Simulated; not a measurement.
# BP (P6_3mc): from the cell to its phonons

The cell of BP (P6_3mc) is at rest. What are its phonons? After the zone centre comes a 3×3×2 q mesh on a 12×12×8 k mesh.

Program: an electronic-structure code. Level of theory: DFT LDA, scalar-relativistic, plane waves, PAW; PAW set soft_1. Results are calculated unless marked as measured.

## 1. Set-up

The structure is hexagonal, space group P6_3mc (No. 186). Conventional cell: a = 3.158 Å, b = 3.158 Å, c = 5.241 Å, α = 90.00°, β = 90.00°, γ = 120.00°. Nearest to B lie 4 P at 1.94 to 1.96 Å. P has 4 B at 1.94 to 1.96 Å nearest. Farther neighbours are not listed.

## 2. Zone-centre response

The cell comes from relaxations at this level that are not shown. The zone centre comes first: it holds the modes that light can see, as far as symmetry allows. The response to a homogeneous field gives the Born charges and the dielectric tensor, and its change with displacement the Raman tensors.

Input file input.yaml:

```yaml
crystal:
  lattice:
    - [3.1583628605, 0.0, 0.0]
    - [-1.5791814302, 2.7352224716, 0.0]
    - [0.0, 0.0, 5.2413757016]
  atoms:
    - { symbol: B, position: [0.6666666667, 0.3333333333, 0.5004742511] }
    - { symbol: B, position: [0.3333333333, 0.6666666667, 0.0004742511] }
    - { symbol: P, position: [0.6666666667, 0.3333333333, 0.8745257489] }
    - { symbol: P, position: [0.3333333333, 0.6666666667, 0.3745257489] }
kpoints:
  mp_grid: { grid: [12, 12, 8] }
hamiltonian:
  xc: lda
  pseudopotentials: { kind: paw, paw: { folder: soft_1 }, xc_functional: pbe }
scf:
  occupations: { method: fixed }
output:
  eigenvalues: true
phonons:
  method: dfpt
  dielectric: true
  rigid_motions: translations
  raman: true
```

Run with:

```sh
$ dft run input.yaml --threads 4 --pin off --max-ram 10240MiB --backend cpu --events-out ev --progress --plain --runs-dir out
```

Numbers of over 12 decimals in the logs are rounded to 6 here.

The log of the run:

```text
Engine: dft, x86_64-unknown-linux-gnu
Pseudopotentials: kind: paw
Pseudopotential: B, paw, valence charge 3, recommended cutoff 420 eV (normal), soft_1/B.paw
Pseudopotential: P, paw, valence charge 5, recommended cutoff 420 eV (normal), soft_1/P.paw
Functional definition: SPW92
  exchange = slater_x
  correlation = pw_c
Crystal: 4 atoms, lattice volume = 45.279 Å³
Basis set: ecut = 420 eV, 881 PW (Γ), exchange–correlation on 48×48×72 points (8 copies of the dense FFT grid, shifted against one another)
Bands: 12, of which v1, the nominal top of the filled ones, is band 8 counted from 1 (7 counted from 0)
Symmetry: 12 space group operations
k-points: 320 of 1152 (irreducible under 2 space group operations, time reversal used)
Non-local potential: B, projectors of the file, l = 0: 2, l = 1: 2, l = 2: 1
Non-local potential: P, projectors of the file, l = 0: 2, l = 1: 2, l = 2: 1
PAW form: soft (Blöchl's): semilocal exchange-correlation on the pseudo side does not see the compensation charge
PAW frozen core: B, regenerated for the run's functional, and the local potential with it (the file was generated under x = pbe(κ = 0.804, μ = 0.219515), c = pbe(β = 0.066725))
PAW frozen core: P, regenerated for the run's functional, and the local potential with it (the file was generated under x = pbe(κ = 0.804, μ = 0.219515), c = pbe(β = 0.066725))
PAW one-centre angular grid: B, 110 points (default); XC on 64 Gauss nodes
PAW one-centre angular grid: P, 110 points (default); XC on 64 Gauss nodes
Initial density: superposition of atomic densities (chi_scale 0.1, normalization cell, long waves kept (reshape's long-wave potential 0.00 eV rms))
Initial wavefunctions: pseudopotential atomic-orbital guess
Functional: x = slater, c = lda
SCF iter   1: F=—  HF=-1754.925569 eV  |F-HF|=—  |Δ(HF+E_count)|=         —  Δρ=9.63e-2  dr2=4.70e0  ethr=3.10e-3  ⟨swp⟩=5.0  Hψ=22828  notcnv=0  defer=601
preconditioner: auto → none  [insulator: Δε(μ)=2.009 eV  Ē_g=11.082 eV  n_scr=2 (ndim 8)  ℏωp=22.1 eV  f_vac=0.000  ε∞_Penn≈5.0]
SCF iter   2: F=—  HF=-1753.348186 eV  |F-HF|=—  |Δ(HF+E_count)|=    1.58e0  Δρ=2.97e-2  dr2=3.06e-1  ethr=3.10e-3  ⟨swp⟩=3.0  Hψ=10782  notcnv=0  defer=577
SCF iter   3: F=—  HF=-1753.247052 eV  |F-HF|=—  |Δ(HF+E_count)|=   1.01e-1  Δρ=1.13e-2  dr2=3.69e-2  ethr=1.91e-3  ⟨swp⟩=2.9  Hψ=6942  notcnv=0  defer=623
SCF iter   4: F=—  HF=-1753.236023 eV  |F-HF|=—  |Δ(HF+E_count)|=   1.10e-2  Δρ=1.57e-3  dr2=5.27e-4  ethr=2.30e-4  ⟨swp⟩=3.0  Hψ=7041  notcnv=0  defer=635
SCF iter   5: F=—  HF=-1753.235907 eV  |F-HF|=—  |Δ(HF+E_count)|=   1.16e-4  Δρ=6.41e-5  dr2=1.17e-6  ethr=3.30e-6  ⟨swp⟩=3.0  Hψ=6433  notcnv=0  defer=635
SCF iter   6: F=—  HF=-1753.235907 eV  |F-HF|=—  |Δ(HF+E_count)|=   4.16e-7  Δρ=1.41e-5  dr2=5.13e-8  ethr=7.34e-9  ⟨swp⟩=2.0  Hψ=6398  notcnv=0  defer=623
SCF iter   7: F=—  HF=-1753.235907 eV  |F-HF|=—  |Δ(HF+E_count)|=   1.03e-8  Δρ=1.03e-6  dr2=5.24e-10  ethr=3.20e-10  ⟨swp⟩=2.5  Hψ=6521  notcnv=0  defer=624
SCF iter   8: F=-1753.235907 eV  HF=-1753.235907 eV  |F-HF|=1.71e-11  |Δ(HF+E_count)|=  2.15e-10  Δρ=2.15e-7  dr2=2.76e-11  ethr=1.00e-12  ⟨swp⟩=11.8  Hψ=32263  notcnv=0
SCF 1 converged in 8 iterations: F = -1753.235907 eV  dr2 = 2.76e-11
  greatest PAW one-centre occupation: 0.763 electrons in one spin orbital (limit 2), on the P atom at site 3 (counted from 0), in its partial waves of l = 0
DFPT response loops at Γ: preconditioner auto → Resta (q_TF=auto, 2.294 Å⁻¹)  ε∞=8.7 (no band partly filled); β = 1.00, the filter's whole step (`scf.mixing.beta` (0.50) is not read by the response loops at its default; to damp them type it under 1.00, their step now; it binds the ground state too); Broyden in place of MSR1
── the response to a field inside a basis, on 12×12×8 k-points: an SCF that follows is theirs, and a resumed run solves both again ──
Bands: 9, of which v1, the nominal top of the filled ones, is band 8 counted from 1 (7 counted from 0)
k-points: 168
Initial density: handed on by an earlier stage of this run
Initial wavefunctions: pseudopotential atomic-orbital guess (no wavefunctions were taken with the density)
Eigensolver: Dense (168 Hₖ)
SCF iter   1: F=—  HF=-1753.235311 eV  |F-HF|=—  |Δ(HF+E_count)|=         —  Δρ=9.87e-5  dr2=6.10e-7  ethr=1.00e-1
preconditioner: auto → none  [insulator: Δε(μ)=0.964 eV  Ē_g=9.287 eV  n_scr=2 (ndim 8)  ℏωp=22.1 eV  f_vac=0.000  ε∞_Penn≈6.6]
SCF iter   2: F=—  HF=-1753.235312 eV  |F-HF|=—  |Δ(HF+E_count)|=   5.96e-7  Δρ=4.95e-5  dr2=1.52e-7  ethr=3.82e-9
SCF iter   3: F=—  HF=-1753.235312 eV  |F-HF|=—  |Δ(HF+E_count)|=   2.06e-7  Δρ=1.78e-6  dr2=1.77e-9  ethr=9.53e-10
SCF iter   4: F=-1753.235312 eV  HF=-1753.235312 eV  |F-HF|=1.50e-11  |Δ(HF+E_count)|=  5.68e-10  Δρ=3.00e-7  dr2=2.84e-11  ethr=1.11e-11
SCF 1 converged in 4 iterations: F = -1753.235312 eV  dr2 = 2.84e-11
DFPT response loops at Γ: preconditioner auto → Resta (q_TF=auto, 2.294 Å⁻¹)  ε∞=7.9 (no band partly filled); β = 1.00, the filter's whole step (`scf.mixing.beta` (0.50) is not read by the response loops at its default; to damp them type it under 1.00, their step now; it binds the ground state too); Broyden in place of MSR1
DFPT response loops at Γ: mixed as the last ones told, above
SCF converged after 8 iterations
Free energy (F): -1753.235907 eV
Harris-Foulkes:  -1753.235907 eV  (|F-HF|=1.71e-11)
Internal energy: -1753.235907 eV  (E = F + TS)
E sigma→0 (E₀):  -1753.235907 eV
Fermi energy:    9.785011 eV
--- Per-component energies (eV) ---
  E_band       = 46.106106
  E_kinetic    = 244.823146
  E_local      = -123.623152  (includes V_loc(G=0)·N_el)
  E_nonlocal   = 83.526696
  E_hartree    = 34.030347
  E_xc         = -213.150134
  E_vxc        = -204.050557  (∫ρ·V_xc dr)
  E_paw        = -1202.855129  (= ΣΔE_a)
  E_vpaw       = -22.630689  (= ΣTr[D̂ρ^β])
  E_aug_tail   = 0.000017  (compensation charges beyond the density's cutoff)
  E_ewald      = -576.314071
  E_core_change = 0.326372  (= ΣΔE_core)
  E_smearing   = -0.000000  (= −TS)
  E_closure    = -0.000000  (closes the sum)
  Σ components = -1753.235907   (vs F -1753.235907, Δ=0.00e0)
--- Band table (eV; the first three rows and the last of 320) ---
  k-point 0: bands = [... 4 lower, 7.6248, 9.3210, 9.7850, 9.7850, 12.5137, 12.5137, 12.9826, 13.1322]
  k-point 1: bands = [... 4 lower, 7.6810, 8.7435, 9.6457, 9.6457, 12.6426, 12.6426, 13.1654, 13.2357]
  k-point 2: bands = [... 4 lower, 7.8472, 7.8472, 9.3027, 9.3027, 12.9723, 12.9723, 13.2608, 13.5644]
  k-point 319: bands = [... 4 lower, 4.0632, 4.0632, 6.5365, 6.5365, 13.0491, 13.0491, 15.2026, 15.2026]
--- Phonons (Γ-DFPT): 4 representative perturbations + reference, on 320 of 1152 k-points (Σ response iterations 12) ---
  k mesh reduced under 2 symmetry operations, with k and −k counted as one. Each operation leaves every solved perturbation unchanged. A smaller set is not considered because the run solves the response to a homogeneous field
  ASR residual: 7.214e-5 → 0.000e0 eV/Å²; symmetrization residual: 1.023e-6 eV/Å²
  ASR residual per site (eV/Å²): 7.21e-5 7.21e-5 9.39e-6 9.39e-6
  Γ frequencies (cm⁻¹): 0.00 0.00 0.00 213.45 213.45 519.45 774.70 779.75 779.75 807.08 817.62 817.62
  ε∞ (high-frequency dielectric tensor):
        8.981178    -0.000000    -0.000000
       -0.000000     8.981178    -0.000000
       -0.000000    -0.000000     9.486950
  ε⁰ (static dielectric tensor: ions relaxed, cell fixed):
        9.158643    -0.000000    -0.000000
       -0.000000     9.158643    -0.000000
       -0.000000    -0.000000     9.672307
  ε⁰ − ε∞ (ionic part):
        0.177465     0.000000    -0.000000
        0.000000     0.177465    -0.000000
       -0.000000    -0.000000     0.185357
  softest optical mode at Γ: 213.45 cm⁻¹; the repairs (sum rule, projections) moved no ω² at Γ by more than (1.46 cm⁻¹)²
  Born effective charges Z* (e; rows j = field, columns β = displacement):
    site 0:
        -0.66136    0.00000   -0.00000
         0.00000   -0.66136    0.00000
        -0.00000    0.00000   -0.66719
    site 1:
        -0.66136    0.00000    0.00000
         0.00000   -0.66136    0.00000
         0.00000   -0.00000   -0.66719
    site 2:
         0.66136   -0.00000    0.00000
        -0.00000    0.66136   -0.00000
         0.00000   -0.00000    0.66719
    site 3:
         0.66136   -0.00000   -0.00000
        -0.00000    0.66136    0.00000
        -0.00000    0.00000    0.66719
  Z* charge neutrality: 9.090e-3 e pre-enforcement
  solved inside a basis spanned on kpoints, on 12×12×8 k-points transformed towards the longest dipole: ε∞ is read to err by 3.8e-2, Z* by 9.0e-3 e (field_mesh: kpoints solves on kpoints); Z* is corrected for what the basis lacks
  Raman tensors (in the event stream and the table raman_tensors.tsv): an entry may err by 3.4e-1 Å², one of the second-order susceptibility by 4.0e-1 pm/V (basis, points and sum rule); their sum over the sites missed zero by 1.321e-4 Å² ahead of its enforcement
  optical modes at Γ without the LO–TO term, one row a degenerate level:
      ω (cm⁻¹)  modes    IR ((D/Å)²/amu)  static Raman (Å⁴/amu)  depolarisation
        213.45      2             0.0000                 3.2847           0.750
        519.45      1             0.0000                 0.0000               —
        774.70      1             0.0000                 0.0000               —
        779.75      2             0.0000               206.8546           0.750
        807.08      1             2.5632               518.3553           0.580
        817.62      2             5.0372               141.7160           0.750
  optical modes at Γ + LO–TO along q̂ = [1.0000, 0.0000, 0.0000]:
      ω (cm⁻¹)  modes    IR ((D/Å)²/amu)  static Raman (Å⁴/amu)  depolarisation
        213.45      2             0.0000                 3.2847           0.750
        519.45      1             0.0000                 0.0000               —
        774.70      1             0.0000                 0.0000               —
        779.75      2             0.0000               206.8546           0.750
        807.08      1             2.5632               518.3553           0.580
        817.62      1             2.5186                70.8580           0.750
        825.66      1             2.5186                79.4244           0.750
  optical modes at Γ + LO–TO along q̂ = [0.0000, 1.0000, 0.0000]:
      ω (cm⁻¹)  modes    IR ((D/Å)²/amu)  static Raman (Å⁴/amu)  depolarisation
        213.45      2             0.0000                 3.2847           0.750
        519.45      1             0.0000                 0.0000               —
        774.70      1             0.0000                 0.0000               —
        779.75      2             0.0000               206.8546           0.750
        807.08      1             2.5632               518.3553           0.580
        817.62      1             2.5186                70.8580           0.750
        825.66      1             2.5186                79.4244           0.750
  optical modes at Γ + LO–TO along q̂ = [0.0000, 0.0000, 1.0000]:
      ω (cm⁻¹)  modes    IR ((D/Å)²/amu)  static Raman (Å⁴/amu)  depolarisation
        213.45      2             0.0000                 3.2847           0.750
        519.45      1             0.0000                 0.0000               —
        774.70      1             0.0000                 0.0000               —
        779.75      2             0.0000               206.8546           0.750
        814.93      1             2.5632               545.4206           0.592
        817.62      2             5.0372               141.7160           0.750
```

The job ended after 76 s (4 threads of Intel Xeon Platinum 8488C (Sapphire Rapids), shared host; peak memory 1.4 GiB).

In the SCF lines HF is the Harris–Foulkes energy and dr2 the Hartree energy of the density residual, in eV; the loop may stop once dr2 is under the threshold and the program's other checks hold. Hψ counts applications of the Hamiltonian.

This step gave:

| Property | Result |
| --- | --- |
| gap on the k-mesh | 0.7852 eV |
| volume per atom | 11.32 Å³ |
| sum-rule residual before enforcement | 7.21e-5 eV/Å² |
| miss of the charge sum rule | 0.009090 e |
| estimated error of the dielectric tensor | 0.03811 |
| estimated error of the Born charges | 0.008988 e |
| point group | 6mm |
| highest optical mode at the zone centre (no LO-TO term) | 817.6 cm⁻¹ |
| lowest optical zone-centre mode | 213.4 cm⁻¹ |
| mean high-frequency dielectric constant | 9.150 |
| largest Born charge (third of the trace) | -0.6633 e |
| mean static dielectric constant | 9.330 |
| top of the zone-centre spectrum with the field | 825.7 cm⁻¹ |

Without the LO-TO term. Patterns of degenerate modes are one choice out of their space. Modes at Γ, with each element's share of the kinetic energy:

| mode | frequency (cm⁻¹) | symmetry | B % | P % |
| --- | --- | --- | --- | --- |
| 1 | 0.0 | acoustic | 26 | 74 |
| 2 | 0.0 | acoustic | 26 | 74 |
| 3 | 0.0 | acoustic | 26 | 74 |
| 4 | 213.4 | E2 | 24 | 76 |
| 5 | 213.4 | E2 | 24 | 76 |
| 6 | 519.5 | B1 | 0 | 100 |
| 7 | 774.7 | B1 | 100 | 0 |
| 8 | 779.8 | E2 | 76 | 24 |
| 9 | 779.8 | E2 | 76 | 24 |
| 10 | 807.1 | A1 | 74 | 26 |
| 11 | 817.6 | E1 | 74 | 26 |
| 12 | 817.6 | E1 | 74 | 26 |

Displacements in mode 4 (213.4 cm⁻¹), the largest set to 1:
```
B1  -0.94  0.00  0.00
B2   0.94  0.00  0.00
P3   1.00  0.00  0.00
P4  -1.00  0.00  0.00
```

Displacements in mode 9 (779.8 cm⁻¹), the largest set to 1:
```
B1  -1.00  0.00  0.00
B2   1.00  0.00  0.00
P3  -0.33  0.00  0.00
P4   0.33  0.00  0.00
```

Optical modes at the zone centre, without and with the macroscopic field of the longitudinal modes; each column is sorted by frequency, so a row need not hold one and the same mode. Modes with and without the field, by row:

| rank among optical modes | no field (cm⁻¹) | q along (1, 0, 0) (cm⁻¹) | q along (0, 0, 1) (cm⁻¹) |
| --- | --- | --- | --- |
| 1 | 213.4 | 213.4 | 213.4 |
| 2 | 213.4 | 213.4 | 213.4 |
| 3 | 519.5 | 519.5 | 519.5 |
| 4 | 774.7 | 774.7 | 774.7 |
| 5 | 779.8 | 779.8 | 779.8 |
| 6 | 779.8 | 779.8 | 779.8 |
| 7 | 807.1 | 807.1 | 814.9 |
| 8 | 817.6 | 817.6 | 817.6 |
| 9 | 817.6 | 825.7 | 817.6 |

Born charge (rows field, columns displacement) (e), principal values of the symmetric part by kind of site:

| atom | atoms with these values | low | middle | high | mean |
| --- | --- | --- | --- | --- | --- |
| B1 | 2 | -0.6672 | -0.6614 | -0.6614 | -0.6633 |
| P3 | 2 | 0.6614 | 0.6614 | 0.6672 | 0.6633 |

In full for B1:

```
-0.6614  0.0000  0.0000
 0.0000 -0.6614  0.0000
 0.0000  0.0000 -0.6672
```

High-frequency dielectric tensor:

```
8.98 0.00 0.00
0.00 8.98 0.00
0.00 0.00 9.49
```

Static dielectric tensor (ions relaxed, fixed cell):

```
9.16 0.00 0.00
0.00 9.16 0.00
0.00 0.00 9.67
```

Transverse modes. Infrared lines, with heights relative to the strongest:

| position (cm⁻¹) | label | relative intensity |
| --- | --- | --- |
| 214 | E2 | 0.0 |
| 519 | B1 | 0.0 |
| 775 | B1 | 0.0 |
| 780 | E2 | 0.0 |
| 807 | A1 | 51 |
| 818 | E1 | 100 |

Activity x (w_L - w)^4 (n + 1)/w, 532 nm, 300 K; modes without the macroscopic field alone. Lines of the Raman spectrum (strongest = 100):

| position (cm⁻¹) | label | relative intensity |
| --- | --- | --- |
| 214 | E2 | 4.2 |
| 519 | B1 | 0.0 |
| 775 | B1 | 0.0 |
| 780 | E2 | 42 |
| 807 | A1 | 100 |
| 818 | E1 | 27 |

Static second-order susceptibility (pm/V), twice the coefficient d of second-harmonic generation. Second order susceptibility, by row:

| field along | xx | yy | zz | yz | xz | xy |
| --- | --- | --- | --- | --- | --- | --- |
| x | 0 | 0 | 0 | 0 | 10.18 | 0 |
| y | 0 | 0 | 0 | 10.18 | 0 | 0 |
| z | 10.18 | 10.18 | -15.18 | 0 | 0 | 0 |

Before it was imposed, the acoustic sum rule was missed by 7.2e-5 eV/Å² and the charge sum rule by 0.0091 e. Small misses are needed for a sound result but don't prove that mesh and cutoff are converged. The lowest optical mode is real, 213 cm⁻¹.

(Part 1 of 2 ends here.)

[Logs are printed without paths, hosts, clocks, repeated set-up lines and the standing remarks that a program may print on its own settings, such as how far it seeks lower states.]

[Hosts, paths, dates, database ids (printed as entryN), source tags and the programs' standing remarks are cut or masked in the printed files.]
